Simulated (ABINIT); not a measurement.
# K2PtC2 (P-3m1): a self-consistent loop beyond G0W0, cycle by cycle

Aim: iterate the self-energy on K2PtC2 (P-3m1) and follow the gap from cycle to cycle.

Calculated with ABINIT 10.8.3; LDA and many-body steps on it, plane waves.

### Step 1. The structure

It takes space group P-3m1 (No. 164, trigonal). The conventional cell has a = 5.138 Å, b = 5.138 Å, c = 5.195 Å, α = 90.00°, β = 90.00°, γ = 120.00°. Nearest to K lie 6 C at 3.01 to 3.46 Å and 3 Pt at 3.30 Å. Pt has 4 C at 1.96 to 3.23 Å and 6 K at 3.30 Å nearest. Nearest to C lie 1 C at 1.27 Å and 2 Pt at 1.96 to 3.23 Å and 6 K at 3.01 to 3.46 Å. Farther neighbours are not listed.

Coordinates:

```cif
data_structure
_symmetry_space_group_name_H-M 'P-3m1'
_symmetry_Int_Tables_number 164
_cell_length_a 5.1383
_cell_length_b 5.1383
_cell_length_c 5.1945
_cell_angle_alpha 90.000
_cell_angle_beta 90.000
_cell_angle_gamma 120.000
_cell_volume 118.77
loop_
_atom_site_label
_atom_site_type_symbol
_atom_site_symmetry_multiplicity
_atom_site_Wyckoff_symbol
_atom_site_fract_x
_atom_site_fract_y
_atom_site_fract_z
_atom_site_occupancy
K1 K 2 d 0.33333 0.66667 0.77824 1
Pt1 Pt 1 b 0.00000 0.00000 0.50000 1
C1 C 2 c 0.00000 0.00000 0.87789 1
```

The cell and positions are those that the Materials Project relaxed with its own functionals (PBE, PBE+U or r2SCAN), kept fixed. Spin-orbit coupling is left out unless a step names it.

### Step 2. Empty states on the mesh, 3×3×2 mesh, 110 bands

This step: ABINIT 10.8.3; DFT, LDA, plane waves, norm-conserving pseudopotentials.

The sums over transitions need many empty states on a uniform mesh; this step solves for them.

File run.abi:

```
acell 3*1.0 Angstrom
rprim 
  5.138339320813 -0.000000000003 0.000000000000
  -2.569169660404 4.449932385090 0.000000000000
  0.000000000000 0.000000000000 5.194543300000
ntypat 3
znucl 19 78 6
natom 5
typat 1 1 2 3 3
xred 
  0.333333333333 0.666666666667 0.778237730000
  0.666666666667 0.333333333333 0.221762270000
  0.000000000000 0.000000000000 0.500000000000
  0.000000000000 0.000000000000 0.877886530000
  0.000000000000 0.000000000000 0.122113470000
pp_dirpath "pseudos"
pseudos "K.upf, Pt.upf, C.upf"
ecut 37
ngkpt 3 3 2
nshiftk 1
shiftk 0 0 0
kptopt 1
chksymbreak 0
iscf -2
irdden 1
istwfk *1
nband 110
nbdbuf 10
tolwfr 1e-09
nstep 60
prtvol 0
indata_prefix "in"
outdata_prefix "out"
tmpdata_prefix "tmp"
```

Run with:

```console
> OMP_NUM_THREADS=1 mpirun -n 4 abinit run.abi > log
```

Numbers of over 12 decimals in the logs are rounded to 6 here.

The program printed:

```text
.Version 10.8.3 of ABINIT. v10.8.2 released Aug 2026.

 Symmetries : space group P-3 m 1 (#164); Bravais hP (primitive hexag.)
[... echo of the input left out ...]
== DATASET  1 ==================================================================
-   mpi_nproc: 4, omp_nthreads: 1 (-1 if OMP is not activated)

--- !DatasetInfo
iteration_state: {dtset: 1, }
dimensions: {natom: 5, nkpt: 6, mband: 110, nsppol: 1, nspinor: 1, nspden: 1, mpw: 8625, }
cutoff_energies: {ecut:  37.0, pawecutdg:  -1.0, }
[...]
1.37116    1.37432    1.39215    1.40494    1.41894    1.41894    1.43129    1.47572
   1.47572    1.48333    1.50723    1.50723    1.51264    1.51264    1.54265    1.55557
   1.55557    1.60517    1.62303    1.62404    1.62479    1.62615
 prteigrs : prtvol=0 or 1, do not print more k-points.

== END DATASET(S) ==============================================================
================================================================================

 -outvars: echo values of variables after computation  --------
            nband         110
             nkpt           6
          spgroup         164
 [... the other variables as echoed above ...]

 Calculation completed.
```

Run time: 75 s. Hardware: 4 MPI ranks of Arm Neoverse V1, shared host; peak memory 0.41 GiB.

This step gave:

```
gap                                                           : 1.142 eV
k of the valence top                                          : 0, 0, 0.5
k of the conduction bottom                                    : 0.3333, 0, 0.5
least direct gap                                              : 1.171 eV
k points computed                                             : 6
lowest point of the top converged band, above the valence top : 37.09 eV
```

On this mesh the gap is 1.142 eV.

The density comes from a self-consistent run that is not shown.

### Step 3. Screening, 3×3×2 mesh, 100 bands, screening to 106.1 eV

The RPA dielectric matrix is built and inverted for each q.

This step: RPA screening on LDA, plane waves, norm-conserving pseudopotentials.

Changes to run.abi since step 2:

```diff
@@ -23,10 +23,11 @@
 chksymbreak 0
-iscf -2
-irdden 1
 istwfk *1
-nband 110
-nbdbuf 10
-tolwfr 1e-09
-nstep 60
-prtvol 0
+occopt 1
+irdwfk 1
+optdriver 3
+nband 100
+ecuteps 3.9
+inclvkb 2
+awtr 1
+symchi 1
 indata_prefix "in"
```

The program printed:

```text
.Version 10.8.3 of ABINIT. v10.8.2 released Aug 2026.

 Symmetries : space group P-3 m 1 (#164); Bravais hP (primitive hexag.)
[... echo of the input left out ...]
== DATASET  1 ==================================================================
-   mpi_nproc: 4, omp_nthreads: 1 (-1 if OMP is not activated)

--- !DatasetInfo
iteration_state: {dtset: 1, }
dimensions: {natom: 5, nkpt: 6, mband: 100, nsppol: 1, nspinor: 1, nspden: 1, mpw: 8625, }
cutoff_energies: {ecut:  37.0, pawecutdg:  -1.0, }
electrons: {nelect:   4.40000000E+01, charge:   0.00000000E+00, occopt:   1.00000000E+00, tsmear:   1.00000000E-02, }

 SCREENING: Calculation of the susceptibility and dielectric matrices

 Based on a program developped by R.W. Godby, V. Olevano, G. Onida, and L. Reining.
 Incorporated in ABINIT by V. Olevano, G.-M. Rignanese, and M. Torrent.
.Using double precision arithmetic ; gwpc =  8

[... cell and pseudopotentials left out ...]
--------------------------------------------------------------------------------

 ==== K-mesh for the wavefunctions ====
 Number of points in the irreducible wedge :     6
[... list of points left out ...]
 Together with 12 symmetry operations and time-reversal symmetry
 yields    18 points in the full Brillouin Zone.

 ==== Q-mesh for the screening function ====
 Number of points in the irreducible wedge :     6
[... list of points left out ...]
 Together with 12 symmetry operations and time-reversal symmetry
 yields    18 points in the full Brillouin Zone.

 setmesh: FFT mesh size selected  =    32x   32x   36
          total number of points  =        36864

 vcoul_init : cutoff-mode = AUXILIARY_FUNCTION
 q-points for optical limit:   1
     1)      0.000010    0.000020    0.000030

- screening: taking advantage of time-reversal symmetry
- Maximum band index for partially occupied states nbvw = 22
- Remaining bands to be divided among processors   nbcw = 78
- Number of bands treated by each node ~19

 Number of electrons calculated from density =   44.0000; Expected =   44.0000
 average of density, n =  0.054895
 r_s =    1.6323
 omega_plasma =   22.6007 [eV]

 calculating chi0 at frequencies [eV] :
  1    0.000000E+00    0.000000E+00
  2    0.000000E+00    2.260070E+01

--------------------------------------------------------------------------------
  q-point number  1        q = ( 0.000000, 0.000000, 0.000000) [r.l.u.]
--------------------------------------------------------------------------------
[... chi0 elements left out ...]
 For q-point:  0.000010 0.000020 0.000030
  dielectric constant =  28.7561
  dielectric constant without local fields =  35.6896

  Average fulfillment of the sum rule on Im[epsilon] for q-point    1 :     51.44  [%]
[... wings left out ...]
  q-point number  2        q = ( 0.333333, 0.000000, 0.000000) [r.l.u.]
--------------------------------------------------------------------------------
[... chi0 elements left out ...]
  Average fulfillment of the sum rule on Im[epsilon] for q-point    2 :     61.02  [%]

 [... 4 further q-points ...]
```

The job ended after 47 s (4 MPI ranks; peak memory 1.2 GiB).

This step gave:

| Item | Value |
| --- | --- |
| ε∞ with local fields, on this mesh, along the program's q direction | 28.76 |
| the same without local fields | 35.69 |
| plasma frequency | 22.60 eV |
| plane waves in the screening matrix | 315 |

Local fields lower ε∞ by 19 %. On a Γ-centred mesh this coarse the value itself is usually too large, while a short band sum pulls it down.

### Step 4. G0W0

The self-energy is evaluated for the states that the input lists, and the levels follow from it, in one-shot runs by the linearised quasiparticle equation.

This step: G0W0 on LDA, plane waves, norm-conserving pseudopotentials.

Changes to run.abi since step 3:

```diff
@@ -26,8 +26,19 @@
 irdwfk 1
-optdriver 3
+optdriver 4
 nband 100
+gwcalctyp 0
+ecutsigx 37
+symsigma 1
+nkptgw 3
+kptgw 
+  0.0000000000 0.0000000000 0.5000000000
+  0.3333333333 0.0000000000 0.5000000000
+  0.0000000000 0.0000000000 0.0000000000
+bdgw 
+  21 24
+  21 24
+  21 24
 ecuteps 3.9
-inclvkb 2
-awtr 1
-symchi 1
+irdscr 1
+ppmodel 1
 indata_prefix "in"
```

The program printed:

```text
.Version 10.8.3 of ABINIT. v10.8.2 released Aug 2026.

 Symmetries : space group P-3 m 1 (#164); Bravais hP (primitive hexag.)
[... echo of the input left out ...]
== DATASET  1 ==================================================================
-   mpi_nproc: 4, omp_nthreads: 1 (-1 if OMP is not activated)

--- !DatasetInfo
iteration_state: {dtset: 1, }
dimensions: {natom: 5, nkpt: 6, mband: 100, nsppol: 1, nspinor: 1, nspden: 1, mpw: 8625, }
cutoff_energies: {ecut:  37.0, pawecutdg:  -1.0, }
electrons: {nelect:   4.40000000E+01, charge:   0.00000000E+00, occopt:   1.00000000E+00, tsmear:   1.00000000E-02, }

 SIGMA: Calculation of the GW corrections

 Based on a program developped by R.W. Godby, V. Olevano, G. Onida, and L. Reining.
 Incorporated in ABINIT by V. Olevano, G.-M. Rignanese, and M. Torrent.
.Using double precision arithmetic ; gwpc =  8

[... cell and pseudopotentials left out ...]
--------------------------------------------------------------------------------

 ==== K-mesh for the wavefunctions ====
 Number of points in the irreducible wedge :     6
[... list of points left out ...]
 Together with 12 symmetry operations and time-reversal symmetry
 yields    18 points in the full Brillouin Zone.

 ==== Q-mesh for screening function ====
 Number of points in the irreducible wedge :     6
[... list of points left out ...]
 Together with 12 symmetry operations and time-reversal symmetry
 yields    18 points in the full Brillouin Zone.

 vcoul_init : cutoff-mode = AUXILIARY_FUNCTION
 q-points for optical limit:   1
     1)      0.000010    0.000020    0.000030
 setmesh: FFT mesh size selected  =    48x   48x   54
          total number of points  =       124416

 Number of electrons calculated from density =   44.0000; Expected =   44.0000
 average of density, n =  0.054895
 r_s =    1.6323
 omega_plasma =   22.6007 [eV]

 === KS Band Gaps ===
  >>>> For spin  1
   Minimum direct gap =   1.1707 [eV], located at k-point      :   0.3333  0.0000  0.5000
   Fundamental gap    =   1.1416 [eV], Top of valence bands at :   0.0000  0.0000  0.5000
                                       Bottom of conduction at :   0.3333  0.0000  0.5000
 SIGMA fundamental parameters:
 PLASMON POLE MODEL  1
 number of plane-waves for SigmaX                 8589
 number of plane-waves for SigmaC and W            315
 number of plane-waves for wavefunctions          8589
 number of bands                                   100
 number of independent spin polarizations            1
 number of spinorial components                      1
 number of k-points in IBZ                           6
 number of q-points in IBZ                           6
 number of symmetry operations                      12
 number of k-points in BZ                           18
 number of q-points in BZ                           18
 number of frequencies for dSigma/dE                 9
 frequency step for dSigma/dE [eV]                0.25
 number of omega for Sigma on real axis              0
 max omega for Sigma on real axis  [eV]           0.00
 zcut for avoiding poles [eV]                     0.10

 EPSILON^-1 parameters (SCR file):
 dimension of the eps^-1 matrix on file            315
 dimension of the eps^-1 matrix used               315
 number of plane-waves for wavefunctions          8589
 number of bands                                   100
 number of q-points in IBZ                           6
 number of frequencies                               2
 number of real frequencies                          1
 number of imag frequencies                          1

 matrix elements of self-energy operator (all in [eV])

 Perturbative Calculation

--- !SelfEnergy_ee
iteration_state: {dtset: 1, }
kpoint     : [   0.000,    0.000,    0.500, ]
spin       : 1
KS_gap     :    2.019
QP_gap     :    3.092
Delta_QP_KS:    1.074
data: !SigmaeeData |
     Band     E0 <VxcDFT>   SigX SigC(E0)      Z dSigC/dE  Sig(E)    E-E0       E
       21   3.802 -18.380 -21.546   3.376   0.770  -0.298 -18.219   0.161   3.964
       22   3.802 -18.380 -21.546   3.376   0.770  -0.298 -18.219   0.161   3.964
       23   5.821 -11.100  -6.618  -2.937   0.799  -0.252  -9.866   1.235   7.056
       24   5.821 -11.100  -6.618  -2.937   0.799  -0.252  -9.866   1.235   7.056

--- !SelfEnergy_ee
iteration_state: {dtset: 1, }
kpoint     : [   0.333,    0.000,    0.500, ]
spin       : 1
KS_gap     :    1.171
QP_gap     :    1.900
Delta_QP_KS:    0.729
data: !SigmaeeData |
     Band     E0 <VxcDFT>   SigX SigC(E0)      Z dSigC/dE  Sig(E)    E-E0       E
       21   3.751 -18.317 -21.517   3.395   0.771  -0.297 -18.166   0.151   3.902
       22   3.773 -18.261 -21.416   3.356   0.771  -0.298 -18.106   0.155   3.929
[...]
--- !SelfEnergy_ee
iteration_state: {dtset: 1, }
kpoint     : [   0.000,    0.000,    0.000, ]
spin       : 1
KS_gap     :    4.930
QP_gap     :    5.720
Delta_QP_KS:    0.789
data: !SigmaeeData |
     Band     E0 <VxcDFT>   SigX SigC(E0)      Z dSigC/dE  Sig(E)    E-E0       E
[...]
22   2.347 -19.266 -23.897   4.620   0.753  -0.328 -19.274  -0.008   2.339
       23   7.278  -9.570  -5.253  -3.364   0.819  -0.221  -8.789   0.781   8.059
       24   7.775  -7.757  -3.120  -3.568   0.825  -0.213  -6.876   0.881   8.656

== END DATASET(S) ==============================================================
================================================================================

 -outvars: echo values of variables after computation  --------
           etotal      0.0000000000E+00
            nband         100
             nkpt           6
          spgroup         164
 [... the other variables as echoed above ...]

 Calculation completed.
```

Run time: 17 s. Hardware: 4 MPI ranks; peak memory 0.97 GiB; 70 s of CPU time.

This step gave:

- G0W0 gap on the points computed: 1.864 eV
- starting gap on the mesh: 1.142 eV
- k of the valence top: 0, 0, 0.5
- k of the conduction bottom: 0.3333, 0, 0.5
- Z at the valence top: 0.77
- Z at the conduction bottom: 0.806
- least direct G0W0 gap on the computed points: 1.899 eV

The gap on the mesh goes from 1.14 eV to 1.86 eV, a correction of +0.72 eV.

### Step 5. evGW0, cycle 1

This step: evGW0 on LDA, plane waves, norm-conserving pseudopotentials.

Changes to run.abi since step 4:

```diff
@@ -28,14 +28,20 @@
 nband 100
-gwcalctyp 0
+gwcalctyp 10
 ecutsigx 37
 symsigma 1
-nkptgw 3
+nkptgw 6
 kptgw 
+  0.0000000000 0.0000000000 0.0000000000
+  0.3333333333 0.0000000000 0.0000000000
+  0.3333333333 0.3333333333 0.0000000000
   0.0000000000 0.0000000000 0.5000000000
   0.3333333333 0.0000000000 0.5000000000
-  0.0000000000 0.0000000000 0.0000000000
+  0.3333333333 0.3333333333 0.5000000000
 bdgw 
-  21 24
-  21 24
-  21 24
+  14 26
+  14 26
+  14 26
+  14 26
+  14 26
+  14 26
 ecuteps 3.9
```

The program printed:

```text
.Version 10.8.3 of ABINIT. v10.8.2 released Aug 2026.

 Symmetries : space group P-3 m 1 (#164); Bravais hP (primitive hexag.)
[... echo of the input left out ...]
== DATASET  1 ==================================================================
-   mpi_nproc: 4, omp_nthreads: 1 (-1 if OMP is not activated)

--- !DatasetInfo
iteration_state: {dtset: 1, }
dimensions: {natom: 5, nkpt: 6, mband: 100, nsppol: 1, nspinor: 1, nspden: 1, mpw: 8625, }
cutoff_energies: {ecut:  37.0, pawecutdg:  -1.0, }
electrons: {nelect:   4.40000000E+01, charge:   0.00000000E+00, occopt:   1.00000000E+00, tsmear:   1.00000000E-02, }

 SIGMA: Calculation of the GW corrections

 Based on a program developped by R.W. Godby, V. Olevano, G. Onida, and L. Reining.
 Incorporated in ABINIT by V. Olevano, G.-M. Rignanese, and M. Torrent.
.Using double precision arithmetic ; gwpc =  8

[... cell and pseudopotentials left out ...]
--------------------------------------------------------------------------------

 ==== K-mesh for the wavefunctions ====
 Number of points in the irreducible wedge :     6
[... list of points left out ...]
 Together with 12 symmetry operations and time-reversal symmetry
 yields    18 points in the full Brillouin Zone.

 ==== Q-mesh for screening function ====
 Number of points in the irreducible wedge :     6
[... list of points left out ...]
 Together with 12 symmetry operations and time-reversal symmetry
 yields    18 points in the full Brillouin Zone.

 vcoul_init : cutoff-mode = AUXILIARY_FUNCTION
 q-points for optical limit:   1
     1)      0.000010    0.000020    0.000030
 setmesh: FFT mesh size selected  =    48x   48x   54
          total number of points  =       124416

 Number of electrons calculated from density =   44.0000; Expected =   44.0000
[...]
KS_gap     :    1.171
QP_gap     :    1.900
Delta_QP_KS:    0.729
data: !SigmaeeData |
     Band     E_DFT   <VxcDFT>   E(N-1)  <Hhartree>   SigX  SigC[E(N-1)]    Z     dSigC/dE  Sig[E(N)]  DeltaE  E(N)_pert E(N)_diago
[...]
--- !SelfEnergy_ee
iteration_state: {dtset: 1, }
kpoint     : [   0.333,    0.333,    0.500, ]
spin       : 1
KS_gap     :    1.468
QP_gap     :    2.205
Delta_QP_KS:    0.736
data: !SigmaeeData |
     Band     E_DFT   <VxcDFT>   E(N-1)  <Hhartree>   SigX  SigC[E(N-1)]    Z     dSigC/dE  Sig[E(N)]  DeltaE  E(N)_pert E(N)_diago
[...]
25     8.215    -8.847     8.215    17.061    -3.969    -3.686     0.816    -0.225    -7.874     0.973     9.188     9.406
       26     8.215    -8.847     8.215    17.061    -3.969    -3.686     0.816    -0.225    -7.874     0.973     9.188     9.406

 New Fermi energy :        1.847140E-01 Ha ,    5.026324E+00 eV

 === QP Band Gaps ===
  >>>> For spin  1
   Minimum direct gap =   2.0660 [eV], located at k-point      :   0.3333  0.0000  0.5000
   Fundamental gap    =   2.0290 [eV], Top of valence bands at :   0.0000  0.0000  0.5000
                                       Bottom of conduction at :   0.3333  0.0000  0.5000

 writing QP data on file : out_QPS

 Convergence of QP corrections
 >>>>> For spin  1 <<<<<
.  kptgw no:  1; Maximum DeltaE = (   0.000   0.000) for band index: 13
.  kptgw no:  2; Maximum DeltaE = (   1.336  -0.003) for band index: 12
.  kptgw no:  3; Maximum DeltaE = (   1.218  -0.001) for band index: 13
.  kptgw no:  4; Maximum DeltaE = (   0.750   0.000) for band index: 10
.  kptgw no:  5; Maximum DeltaE = (   1.235   0.000) for band index: 11
.  kptgw no:  6; Maximum DeltaE = (   1.072   0.000) for band index: 13

== END DATASET(S) ==============================================================
================================================================================

 -outvars: echo values of variables after computation  --------
           etotal      0.0000000000E+00
            nband         100
             nkpt           6
          spgroup         164
 [... the other variables as echoed above ...]

 Calculation completed.
```

Wall time 1.7 min (4 MPI ranks); peak memory 1.5 GiB; 6.8 min of CPU time.

Numbers from this step:

* quasiparticle gap on the mesh: 2.029 eV
* gap of the density functional on the mesh: 1.142 eV
* k of the valence top: 0, 0, 0.5
* k of the conduction bottom: 0.3333, 0, 0.5
* Z at the valence top: 0.77
* Z at the conduction bottom: 0.806
* least direct quasiparticle gap on the computed points: 2.066 eV

Against G0W0 in ABINIT (3×3×2 mesh, 100 bands, screening to 106.1 eV, Godby-Needs plasmon pole), the gap moves by +0.165 eV. This first cycle still uses the starting levels; it takes the full correction, at all points of the mesh, and its linearised value is 1.864 eV.

(Continued in part 2 of 3.)

[Paths, hosts, dates, memory and timing lines, banners, echoed tables and standing remarks are left out of the program output.]

[Logs are printed without paths, hosts, clocks, repeated set-up lines and the standing remarks that a program may print on its own settings, such as how far it seeks lower states.]

[Runs of the session that timed out or met a known fault of the program may be left out.]

[Hosts, paths, dates, database ids (printed as entryN), source tags and the programs' standing remarks are cut or masked in the printed files.]

[G0W0 gaps are taken among the corrected bands and points alone; a level outside them can change the order at an edge.]

[Where the unnamed code stands beside ABINIT at settings called matched, ABINIT's density can come from a denser mesh and the files from another edition; pairs whose starting gaps differed by over 0.03 eV were left out, so agreement reads better than it is.]
